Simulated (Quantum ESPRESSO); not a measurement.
# MnPt: energy over the lowest, antiferro q=(1/2,1/2,0) +- against volume, fitted and tested on a withheld row

System: MnPt, 1 Mn and 1 Pt in the cell, space group P4/mmm. From the study “MnPt: orders under volume”.

Method: PBE; plane waves with GBRV 1.5 PBE potentials (Quantum ESPRESSO 7.5). Settings shared by all rows: cutoff 544.23 eV, fermi-dirac occupations, smearing width 0.05 eV.

Results; the value marked ? is withheld:

```tsv
volume (factor)	energy over the lowest, antiferro q=(1/2,1/2,0) +- (meV an atom)
0.92	61.01
0.96	?
1	0.00
1.04	11.99
1.08	44.39
```

Q: Choose a law, fit it, and give the withheld energy over the lowest, antiferro q=(1/2,1/2,0) +- (volume = 0.96 factor).

**Law.** Energy against volume follows the Birch–Murnaghan form, which is a polynomial in the Eulerian strain: second order (which fixes B′ at 4), a parabola in t = (V/1)^(−2/3) − 1. In symbols, E = c0 + c1 t + c2 t², with energy over the lowest, antiferro q=(1/2,1/2,0) +- in meV an atom.

**Fit.** Least squares on 4 rows gives c0 = 0.20185, c1 = 23.7271 and c2 = 18186.1.

```tsv
volume (factor)	t	computed	fit	computed − fit
0.92	0.057162	61.01	60.981	0.029
1	0	0.00	0.202	-0.202
1.04	-0.025808	11.99	11.703	0.287
1.08	-0.050013	44.39	44.505	-0.115
```

The slope vanishes at t = -6.52e-4, so the minimum lies at V = 1 × (1 + t)^(−3/2) = 1.001. That is the minimum of this magnetic state alone.

Shape and fractional positions are held, so this modulus can lie above that of a cell free to relax.

**Prediction.** At volume = 0.96 factor, t = 0.027588, so the law predicts 14.698 meV an atom. The computed value is 14.01 meV an atom, 0.688 below the prediction. The row lies between fitted rows, so this is an interpolation.

Measured cost of this study's runs, whether or not they are used above (Quantum ESPRESSO's pw.x, SCF, MnPt, cutoff 544.2 eV), all on 2 MPI ranks of Arm Neoverse V2, shared host:

| level | atoms | k-mesh | runs | wall time |
| --- | --- | --- | --- | --- |
| PBE, spin-polarised | 2 | 10×10×10 | 5 | 36 to 42 s each |
| PBE, spin-polarised | 4 | 5×10×10 | 5 | 1.7 to 1.9 min each |
| PBE | 2 | 10×10×10 | 5 | 16 to 21 s each |

[Logs and program files are shortened in this print: banners, set-up blocks, solver, clock and traceback lines can be left out without a mark of their own.]

[Logs are printed without paths, hosts, clocks, repeated set-up lines and the standing remarks that a program may print on its own settings, such as how far it seeks lower states.]

[Hosts, paths, dates, database ids (printed as entryN), source tags and the programs' standing remarks are cut or masked in the printed files.]

[Where a cell is said to come from a database of computed structures, the database is the Materials Project.]
